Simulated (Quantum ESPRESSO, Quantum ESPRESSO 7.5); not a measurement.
# Work-function anisotropy of V

Aim: the work function of the low-index faces of V, their order, and how far the functional matters.

Main program and level: Quantum ESPRESSO 7.5; plane-wave DFT, PBE, PseudoDojo norm-conserving pseudopotentials (geometry by pw.x at PBE, GBRV ultrasoft).

The experiments to compare with:

“Anisotropic work function of elemental crystals” (2019, arxiv:1902.07811) quotes from earlier work for V (polycrystalline sample, no single face): work function, loosely compared (polycrystalline sample, no single face) 4.3 eV.

This is a report of a sequence of runs, with most program output left out.

## (1) Set-up

The cell holds 7 atoms: 7 V. Its edges and angles: a = 2.615 Å, b = 2.615 Å, c = 28.813 Å, α = 90.0°, β = 90.0°, γ = 70.5°. It derives from V. Vacuum lies along c.

This run has no spin polarisation, although V can carry a moment. A spin-polarised state was not tried and may lie lower.

## (2) Relaxation with pw.x of (110), PBE

BFGS moves the free atoms until their forces fall under forc_conv_thr; those flagged 0 0 0 are held.

File 110.relax.in:

```
&control
  prefix = '110.relax'
  outdir = './out'
  pseudo_dir = './pseudo'
  nstep = 40
  forc_conv_thr = 0.001
  calculation = 'relax'
/
&system
  ibrav = 0
  nat = 7
  ntyp = 1
  ecutwfc = 40
  ecutrho = 200
  occupations = 'smearing'
  smearing = 'mv'
  degauss = 0.02
/
&electrons
  conv_thr = 1e-07
  mixing_beta = 0.4
  electron_maxstep = 120
  mixing_mode = 'local-TF'
/
&ions
/
ATOMIC_SPECIES
  V   50.9415  v_pbe_v1.4.uspp.F.UPF
CELL_PARAMETERS angstrom
  2.13546247918337 -1.51000000000000 0.00000000000000
  2.13546247918337 1.51000000000000 0.00000000000000
  0.00000000000000 0.00000000000000 28.81277487510024
ATOMIC_POSITIONS crystal
  V   0.000000000000 0.000000000000 0.277654617949
  V   0.500000000000 0.500000000000 0.351769745299
  V   0.000000000000 0.000000000000 0.425884872650 0 0 0
  V   0.500000000000 0.500000000000 0.500000000000 0 0 0
  V   0.000000000000 0.000000000000 0.574115127350 0 0 0
  V   0.500000000000 0.500000000000 0.648230254701
  V   0.000000000000 0.000000000000 0.722345382051
K_POINTS automatic
  12 12 1 0 0 0
```

Command:

```bash
OMP_NUM_THREADS=1 mpirun -n 4 pw.x -nk 4 -in 110.relax.in > 110.relax.out
```

It took 40 min on 4 MPI ranks of AMD EPYC 7571, shared host; peak memory 0.77 GiB.

Relaxation path:

```tsv
step	energy less that of the first step (eV)	largest force (eV/Å)
1	0.0000	0.5886
2	-0.0187	0.5478
3	-0.0369	0.5007
4	-0.0597	0.4218
5	-0.0835	0.2841
6	-0.0952	0.2366
7	-0.0972	0.1932
8	-0.0996	0.1637
9	-0.1033	0.1309
10	-0.1085	0.0982
11	-0.1148	0.0855
12	-0.1197	0.0509
13	-0.1205	0.0239
```

The atoms that moved most (Å):

```tsv
atom	dx	dy	dz	length
V1	0.000	0.000	0.203	0.203
V7	0.000	0.000	-0.203	0.203
V6	0.000	0.000	-0.036	0.036
V2	0.000	0.000	0.036	0.036
```

Final coordinates:

```cif
data_structure
_symmetry_space_group_name_H-M 'P 1'
_symmetry_Int_Tables_number 1
_cell_length_a 2.6154
_cell_length_b 2.6154
_cell_length_c 28.8128
_cell_angle_alpha 90.000
_cell_angle_beta 90.000
_cell_angle_gamma 70.529
_cell_volume 185.82
loop_
_atom_site_label
_atom_site_type_symbol
_atom_site_fract_x
_atom_site_fract_y
_atom_site_fract_z
_atom_site_occupancy
V1 V 0.00000 0.00000 0.28469 1
V2 V 0.50000 0.50000 0.35303 1
V3 V 0.00000 0.00000 0.42588 1
V4 V 0.50000 0.50000 0.50000 1
V5 V 0.00000 0.00000 0.57412 1
V6 V 0.50000 0.50000 0.64697 1
V7 V 0.00000 0.00000 0.71531 1
```

The relaxation lowers the energy by 17 meV an atom. On the free atoms the largest force ends at 0.024 eV/Å.

This step gave:

```
free energy  : -13814.9004 eV
Fermi energy : 6.253 eV
```

## (3) Self-consistent run of (110), PBE

Both faces of the slab are alike, so a plain periodic cell serves and symmetry is kept.

Level of this step: plane-wave DFT, PBE, PseudoDojo norm-conserving pseudopotentials (Quantum ESPRESSO 7.5).

File 110.pbe.in:

```
&control
  prefix = '110.pbe'
  outdir = './out'
  pseudo_dir = './pseudo'
  calculation = 'scf'
  tprnfor = .true.
/
&system
  ibrav = 0
  nat = 7
  ntyp = 1
  ecutwfc = 76
  ecutrho = 304
  occupations = 'smearing'
  smearing = 'mv'
  degauss = 0.02
/
&electrons
  conv_thr = 1e-07
  mixing_beta = 0.4
  electron_maxstep = 120
  mixing_mode = 'local-TF'
/
ATOMIC_SPECIES
  V   50.9415  V.dojo-sr-pbe-0.4.1-standard.upf
CELL_PARAMETERS angstrom
  2.13546247918337 -1.51000000000000 0.00000000000000
  2.13546247918337 1.51000000000000 0.00000000000000
  0.00000000000000 0.00000000000000 28.81277487510024
ATOMIC_POSITIONS crystal
  V   0.000000000000 0.000000000000 0.284691329300
  V   0.500000000000 0.500000000000 0.353034589800
  V   0.000000000000 0.000000000000 0.425884872600
  V   0.500000000000 0.500000000000 0.500000000000
  V   0.000000000000 0.000000000000 0.574115127400
  V   0.500000000000 0.500000000000 0.646965410200
  V   0.000000000000 0.000000000000 0.715308670700
K_POINTS automatic
  12 12 1 0 0 0
```

Command:

```bash
OMP_NUM_THREADS=1 mpirun -n 4 pw.x -nk 4 -in 110.pbe.in > 110.pbe.out
```

It took 18 min on 4 MPI ranks; peak memory 1.2 GiB; 73 min of CPU time.

This step gave:

```
free energy  : -14057.0167 eV
Fermi energy : 6.289 eV
```

## (4) Potential by pp.x of (110)

plot_num = 11 writes the bare and Hartree potential. It leaves out exchange and correlation, which fade slowly, so it flattens close to the surface.

File 110.pbe.pot.in:

```
&inputpp
  prefix = '110.pbe'
  outdir = './out'
  filplot = '110.pbe.pot.dat'
  plot_num = 11
/
```

Command:

```bash
OMP_NUM_THREADS=1 mpirun -n 4 pp.x -in 110.pbe.pot.in > 110.pbe.pot.out
```

It took 2 s on 4 MPI ranks; peak memory 0.09 GiB; 6.3 s of CPU time.

This step gave:

| Quantity | Value |
| --- | --- |
| work function of the upper face | 4.734 eV |
| slope of the potential above | 6.26e-4 eV/Å |
| upper vacuum line continued to the top atoms, over the Fermi level | 4.731 eV |
| work function of the lower face | 4.734 eV |
| slope of the potential below | -4.37e-4 eV/Å |
| lower vacuum line continued to the bottom atoms, over the Fermi level | 4.732 eV |

The potential energy, planar mean oscillates, so the rows of the table below give means over windows of 2.07 Å about each position, cut where the curve ends. Its maxima inside the range that stand out by 2 % of the span (Å: eV): 9.2: -2.47, 11.3: -1.37, 13.3: -1.05, 15.5: -1.05, 17.6: -1.37, 19.6: -2.47. Its minima: 8.2: -29.6, 10.2: -29.4, 12.2: -29.2, 14.4: -29.3, 16.6: -29.2, 18.6: -29.4, 20.6: -29.6.

Electrostatic potential energy of an electron; zero at the Fermi level. The potential energy, planar mean by z; means over each step:

```tsv
z (Å)	potential energy, planar mean (eV)
1.03	4.73
3.10	4.73
5.17	4.61
7.24	-6.26
9.31	-14.2
11.38	-12.3
13.45	-11.7
15.52	-11.7
17.59	-12.2
19.66	-14.3
21.73	-3.56
23.80	4.65
25.87	4.73
27.94	4.73
```

## (5) Self-consistent run of (110), LDA

The same atoms under a second functional.

Level of this step: plane-wave DFT, LDA, PseudoDojo norm-conserving pseudopotentials (Quantum ESPRESSO 7.5).

110.lda.in is the input of step 3 with these lines changed:

```diff
@@ -1,3 +1,3 @@
 &control
-  prefix = '110.pbe'
+  prefix = '110.lda'
   outdir = './out'
@@ -24,3 +24,3 @@
 ATOMIC_SPECIES
-  V   50.9415  V.dojo-sr-pbe-0.4.1-standard.upf
+  V   50.9415  V.dojo-sr-lda-0.4.1-standard.upf
 CELL_PARAMETERS angstrom
```

Command:

```bash
OMP_NUM_THREADS=1 mpirun -n 4 pw.x -nk 4 -in 110.lda.in > 110.lda.out
```

The job ended after 18 min (4 MPI ranks; peak memory 1.2 GiB).

This step gave:

```
free energy  : -14047.5544 eV
Fermi energy : 6.010 eV
```

## (6) Electrostatic potential of (110)

File 110.lda.pot.in:

```
&inputpp
  prefix = '110.lda'
  outdir = './out'
  filplot = '110.lda.pot.dat'
  plot_num = 11
/
```

Command:

```bash
OMP_NUM_THREADS=1 mpirun -n 4 pp.x -in 110.lda.pot.in > 110.lda.pot.out
```

Elapsed: 2.1 s, on 4 MPI ranks; peak memory 0.18 GiB; 7.1 s of CPU time.

This step gave:

```
work function of the upper face                                       : 4.955 eV
slope of the potential above                                          : 5.44e-4 eV/Å
upper vacuum line continued to the top atoms, over the Fermi level    : 4.952 eV
work function of the lower face                                       : 4.955 eV
slope of the potential below                                          : -3.78e-4 eV/Å
lower vacuum line continued to the bottom atoms, over the Fermi level : 4.953 eV
```

On (110) the work function under LDA lies +0.22 eV from PBE's.

## (7) Relaxing the ions of (100), PBE

Level of this step: plane-wave DFT, PBE, GBRV ultrasoft pseudopotentials (Quantum ESPRESSO 7.5).

System of this step: V(100), 5 layers. The cell holds 5 atoms: 5 V. Cell: a = 3.020 Å, b = 3.020 Å, c = 22.040 Å, α = 90.0°, β = 90.0°, γ = 90.0°. It derives from V. Vacuum lies along c.

File 100.relax.in:

```
&control
  prefix = '100.relax'
  outdir = './out'
  pseudo_dir = './pseudo'
  nstep = 40
  forc_conv_thr = 0.001
  calculation = 'relax'
/
&system
  ibrav = 0
  nat = 5
  ntyp = 1
  ecutwfc = 40
  ecutrho = 200
  occupations = 'smearing'
  smearing = 'mv'
  degauss = 0.02
/
&electrons
  conv_thr = 1e-07
  mixing_beta = 0.4
  electron_maxstep = 120
  mixing_mode = 'local-TF'
/
&ions
/
ATOMIC_SPECIES
  V   50.9415  v_pbe_v1.4.uspp.F.UPF
CELL_PARAMETERS angstrom
  3.02000000000000 0.00000000000000 0.00000000000000
  0.00000000000000 3.02000000000000 0.00000000000000
  0.00000000000000 0.00000000000000 22.04000000000000
ATOMIC_POSITIONS crystal
  V   0.000000000000 0.000000000000 0.362976406534
  V   0.500000000000 0.500000000000 0.431488203267
  V   0.000000000000 0.000000000000 0.500000000000 0 0 0
  V   0.500000000000 0.500000000000 0.568511796733
  V   0.000000000000 0.000000000000 0.637023593466
K_POINTS automatic
  10 10 1 0 0 0
```

Command:

```bash
OMP_NUM_THREADS=1 mpirun -n 4 pw.x -nk 4 -in 100.relax.in > 100.relax.out
```

The job ended after 18 min (4 MPI ranks; peak memory 0.61 GiB).

Step by step:

```tsv
step	energy less that of the first step (eV)	largest force (eV/Å)
1	0.0000	1.2510
2	-0.0899	1.1163
3	-0.1670	0.9449
4	-0.2452	0.6555
5	-0.2909	0.4501
6	-0.2995	0.4281
7	-0.3101	0.3707
8	-0.3232	0.2688
9	-0.3347	0.1049
10	-0.3366	0.0068
11	-0.3366	0.0001
```

The atoms that moved most (Å):

```tsv
atom	dx	dy	dz	length
V5	0.000	0.000	-0.232	0.232
V1	0.000	0.000	0.232	0.232
V2	0.000	0.000	-0.007	0.007
V4	0.000	0.000	0.007	0.007
```

The relaxed structure:

```xyz
5
Lattice="3.0200 0.0000 0.0000 0.0000 3.0200 0.0000 0.0000 0.0000 22.0400" Properties=species:S:1:pos:R:3
V     0.0000    0.0000    8.2322
V     1.5100    1.5100    9.5034
V     0.0000    0.0000   11.0200
V     1.5100    1.5100   12.5366
V     0.0000    0.0000   13.8078
```

The relaxation lowers the energy by 67 meV an atom. On the free atoms the largest force ends at 0.000 eV/Å.

Read from the output:

```
free energy  : -9866.4708 eV
Fermi energy : 3.281 eV
```

## (8) Ground state of (100), PBE

Level of this step: plane-wave DFT, PBE, PseudoDojo norm-conserving pseudopotentials (Quantum ESPRESSO 7.5).

File 100.pbe.in:

```
&control
  prefix = '100.pbe'
  outdir = './out'
  pseudo_dir = './pseudo'
  calculation = 'scf'
  tprnfor = .true.
/
&system
  ibrav = 0
  nat = 5
  ntyp = 1
  ecutwfc = 76
  ecutrho = 304
  occupations = 'smearing'
  smearing = 'mv'
  degauss = 0.02
/
&electrons
  conv_thr = 1e-07
  mixing_beta = 0.4
  electron_maxstep = 120
  mixing_mode = 'local-TF'
/
ATOMIC_SPECIES
  V   50.9415  V.dojo-sr-pbe-0.4.1-standard.upf
CELL_PARAMETERS angstrom
  3.02000000000000 0.00000000000000 0.00000000000000
  0.00000000000000 3.02000000000000 0.00000000000000
  0.00000000000000 0.00000000000000 22.04000000000000
ATOMIC_POSITIONS crystal
  V   0.000000000000 0.000000000000 0.373513428500
  V   0.500000000000 0.500000000000 0.431190400300
  V   0.000000000000 0.000000000000 0.500000000000
  V   0.500000000000 0.500000000000 0.568809599700
  V   0.000000000000 0.000000000000 0.626486571500
K_POINTS automatic
  10 10 1 0 0 0
```

Command:

```bash
OMP_NUM_THREADS=1 mpirun -n 4 pw.x -nk 4 -in 100.pbe.in > 100.pbe.out
```

The job ended after 6.3 min (4 MPI ranks; peak memory 0.85 GiB).

This step gave:

| Quantity | Value |
| --- | --- |
| free energy | -10039.4192 eV |
| Fermi energy | 3.306 eV |

## (9) Potential by pp.x of (100)

File 100.pbe.pot.in:

```
&inputpp
  prefix = '100.pbe'
  outdir = './out'
  filplot = '100.pbe.pot.dat'
  plot_num = 11
/
```

Command:

```bash
OMP_NUM_THREADS=1 mpirun -n 4 pp.x -in 100.pbe.pot.in > 100.pbe.pot.out
```

Elapsed: 2.4 s, on 4 MPI ranks; peak memory 0.19 GiB.

This step gave:

```
work function of the upper face                                       : 3.693 eV
slope of the potential above                                          : 6.09e-4 eV/Å
upper vacuum line continued to the top atoms, over the Fermi level    : 3.690 eV
work function of the lower face                                       : 3.693 eV
slope of the potential below                                          : -4.58e-4 eV/Å
lower vacuum line continued to the bottom atoms, over the Fermi level : 3.691 eV
```

The potential energy, planar mean oscillates, so the rows of the table below give means over windows of 1.38 Å about each position, cut where the curve ends. Its maxima inside the range that stand out by 2 % of the span (Å: eV): 8.9: -9.47, 10.3: -5.58, 11.8: -5.58, 13.1: -9.47. Its minima: 8.3: -20.7, 9.5: -20.4, 11.0: -20.3, 12.6: -20.4, 13.8: -20.7.

Electrostatic potential energy of an electron; zero at the Fermi level. Table of potential energy, planar mean by z; means over each step:

```tsv
z (Å)	potential energy, planar mean (eV)
0.69	3.69
2.07	3.69
3.45	3.69
4.83	3.67
6.21	3.15
7.59	-6.74
8.97	-15.3
10.35	-11.5
11.73	-11.5
13.11	-15.3
14.49	-6.08
15.87	3.20
17.25	3.67
18.63	3.69
20.01	3.69
21.39	3.69
```

## (10) SCF with pw.x of (100), LDA

Level of this step: plane-wave DFT, LDA, PseudoDojo norm-conserving pseudopotentials (Quantum ESPRESSO 7.5).

100.lda.in is the input of step 8 with these lines changed:

```diff
@@ -1,3 +1,3 @@
 &control
-  prefix = '100.pbe'
+  prefix = '100.lda'
   outdir = './out'
@@ -24,3 +24,3 @@
 ATOMIC_SPECIES
-  V   50.9415  V.dojo-sr-pbe-0.4.1-standard.upf
+  V   50.9415  V.dojo-sr-lda-0.4.1-standard.upf
 CELL_PARAMETERS angstrom
```

Command:

```bash
OMP_NUM_THREADS=1 mpirun -n 4 pw.x -nk 4 -in 100.lda.in > 100.lda.out
```

Run time: 8.2 min. Hardware: 4 MPI ranks; peak memory 0.85 GiB.

Numbers from this step:

```
free energy  : -10032.4520 eV
Fermi energy : 3.014 eV
```

## (11) Electrostatic potential of (100)

File 100.lda.pot.in:

```
&inputpp
  prefix = '100.lda'
  outdir = './out'
  filplot = '100.lda.pot.dat'
  plot_num = 11
/
```

Command:

```bash
OMP_NUM_THREADS=1 mpirun -n 4 pp.x -in 100.lda.pot.in > 100.lda.pot.out
```

Run time: 2.1 s. Hardware: 4 MPI ranks; peak memory 0.18 GiB; 7.1 s of CPU time.

Numbers from this step:

| Property | Result |
| --- | --- |
| work function of the upper face | 3.964 eV |
| slope of the potential above | 4.94e-4 eV/Å |
| upper vacuum line continued to the top atoms, over the Fermi level | 3.961 eV |
| work function of the lower face | 3.964 eV |
| slope of the potential below | -3.70e-4 eV/Å |
| lower vacuum line continued to the bottom atoms, over the Fermi level | 3.962 eV |

On (100) the work function under LDA lies +0.27 eV from PBE's.

## (12) Relaxation with pw.x of (111), PBE

Level of this step: plane-wave DFT, PBE, GBRV ultrasoft pseudopotentials (Quantum ESPRESSO 7.5).

System of this step: V(111), 9 layers. The cell holds 9 atoms: 9 V. Its edges and angles: a = 4.271 Å, b = 4.271 Å, c = 22.974 Å, α = 90.0°, β = 90.0°, γ = 60.0°. It derives from V. Vacuum lies along c.

File 111.relax.in:

```
&control
  prefix = '111.relax'
  outdir = './out'
  pseudo_dir = './pseudo'
  nstep = 40
  forc_conv_thr = 0.001
  calculation = 'relax'
/
&system
  ibrav = 0
  nat = 9
  ntyp = 1
  ecutwfc = 40
  ecutrho = 200
  occupations = 'smearing'
  smearing = 'mv'
  degauss = 0.02
/
&electrons
  conv_thr = 1e-07
  mixing_beta = 0.4
  electron_maxstep = 120
  mixing_mode = 'local-TF'
/
&ions
/
ATOMIC_SPECIES
  V   50.9415  v_pbe_v1.4.uspp.F.UPF
CELL_PARAMETERS angstrom
  4.27092495836675 0.00000000000000 0.00000000000000
  2.13546247918337 3.69872951160260 0.00000000000000
  0.00000000000000 0.00000000000000 22.97439125181068
ATOMIC_POSITIONS crystal
  V   0.333333333300 0.333333333300 0.348213796497
  V   0.666666666700 0.666666666700 0.386160347373
  V   0.000000000000 0.000000000000 0.424106898248 0 0 0
  V   0.333333333300 0.333333333300 0.462053449124 0 0 0
  V   0.666666666700 0.666666666700 0.500000000000 0 0 0
  V   0.000000000000 0.000000000000 0.537946550876 0 0 0
  V   0.333333333300 0.333333333300 0.575893101752 0 0 0
  V   0.666666666700 0.666666666700 0.613839652627
  V   0.000000000000 0.000000000000 0.651786203503
K_POINTS automatic
  6 6 1 0 0 0
```

Command:

```bash
OMP_NUM_THREADS=1 mpirun -n 4 pw.x -nk 2 -in 111.relax.in > 111.relax.out
```

The job ended after 42 min (4 MPI ranks; peak memory 0.82 GiB; 2.8 h of CPU time).

Relaxation path:

```tsv
step	energy less that of the first step (eV)	largest force (eV/Å)
1	0.0000	1.5694
2	-0.1152	1.4646
3	-0.2340	1.3396
4	-0.3950	1.1333
5	-0.5906	0.7707
6	-0.7520	0.3798
7	-0.7652	0.2775
8	-0.7702	0.2275
9	-0.7743	0.1729
10	-0.7783	0.0887
11	-0.7797	0.0033
12	-0.7797	0.0001
```

The atoms that moved most (Å):

```tsv
atom	dx	dy	dz	length
V9	0.000	0.000	-0.344	0.344
V1	0.000	0.000	0.344	0.344
V2	0.000	0.000	0.222	0.222
V8	0.000	0.000	-0.222	0.222
```

The relaxed structure:

```cif
data_structure
_symmetry_space_group_name_H-M 'P 1'
_symmetry_Int_Tables_number 1
_cell_length_a 4.2709
_cell_length_b 4.2709
_cell_length_c 22.9744
_cell_angle_alpha 90.000
_cell_angle_beta 90.000
_cell_angle_gamma 60.000
_cell_volume 362.93
loop_
_atom_site_label
_atom_site_type_symbol
_atom_site_fract_x
_atom_site_fract_y
_atom_site_fract_z
_atom_site_occupancy
V1 V 0.33333 0.33333 0.36319 1
V2 V 0.66667 0.66667 0.39580 1
V3 V 0.00000 0.00000 0.42411 1
V4 V 0.33333 0.33333 0.46205 1
V5 V 0.66667 0.66667 0.50000 1
V6 V 0.00000 0.00000 0.53795 1
V7 V 0.33333 0.33333 0.57589 1
V8 V 0.66667 0.66667 0.60420 1
V9 V 0.00000 0.00000 0.63681 1
```

The relaxation lowers the energy by 87 meV an atom. On the free atoms the largest force ends at 0.000 eV/Å.

Numbers from this step:

- free energy: -17759.2662 eV
- Fermi energy: 3.188 eV

## (13) Self-consistent run of (111), PBE

Level of this step: plane-wave DFT, PBE, PseudoDojo norm-conserving pseudopotentials (Quantum ESPRESSO 7.5).

File 111.pbe.in:

```
&control
  prefix = '111.pbe'
  outdir = './out'
  pseudo_dir = './pseudo'
  calculation = 'scf'
  tprnfor = .true.
/
&system
  ibrav = 0
  nat = 9
  ntyp = 1
  ecutwfc = 76
  ecutrho = 304
  occupations = 'smearing'
  smearing = 'mv'
  degauss = 0.02
/
&electrons
  conv_thr = 1e-07
  mixing_beta = 0.4
  electron_maxstep = 120
  mixing_mode = 'local-TF'
/
ATOMIC_SPECIES
  V   50.9415  V.dojo-sr-pbe-0.4.1-standard.upf
CELL_PARAMETERS angstrom
  4.27092495836675 0.00000000000000 0.00000000000000
  2.13546247918337 3.69872951160260 0.00000000000000
  0.00000000000000 0.00000000000000 22.97439125181068
ATOMIC_POSITIONS crystal
  V   0.333333333300 0.333333333300 0.363186959700
  V   0.666666666700 0.666666666700 0.395804400500
  V   0.000000000000 0.000000000000 0.424106898200
  V   0.333333333300 0.333333333300 0.462053449100
  V   0.666666666700 0.666666666700 0.500000000000
  V   0.000000000000 0.000000000000 0.537946550900
  V   0.333333333300 0.333333333300 0.575893101800
  V   0.666666666700 0.666666666700 0.604195599500
  V   0.000000000000 0.000000000000 0.636813040300
K_POINTS automatic
  6 6 1 0 0 0
```

Command:

```bash
OMP_NUM_THREADS=1 mpirun -n 4 pw.x -nk 2 -in 111.pbe.in > 111.pbe.out
```

The job ended after 15 min (4 MPI ranks; peak memory 1 GiB; 58 min of CPU time).

Numbers from this step:

* free energy: -18070.5654 eV
* Fermi energy: 3.213 eV

[end of part 1 of 2]

[Logs are printed without paths, hosts, clocks, repeated set-up lines and the standing remarks that a program may print on its own settings, such as how far it seeks lower states.]

[Hosts, paths, dates, database ids (printed as entryN), source tags and the programs' standing remarks are cut or masked in the printed files.]

[Maps of the electrostatic potential energy from the unnamed code leave out the sawtooth potential of an applied field or a dipole correction, so their vacuum need not be flat; planar profiles and work functions include it.]
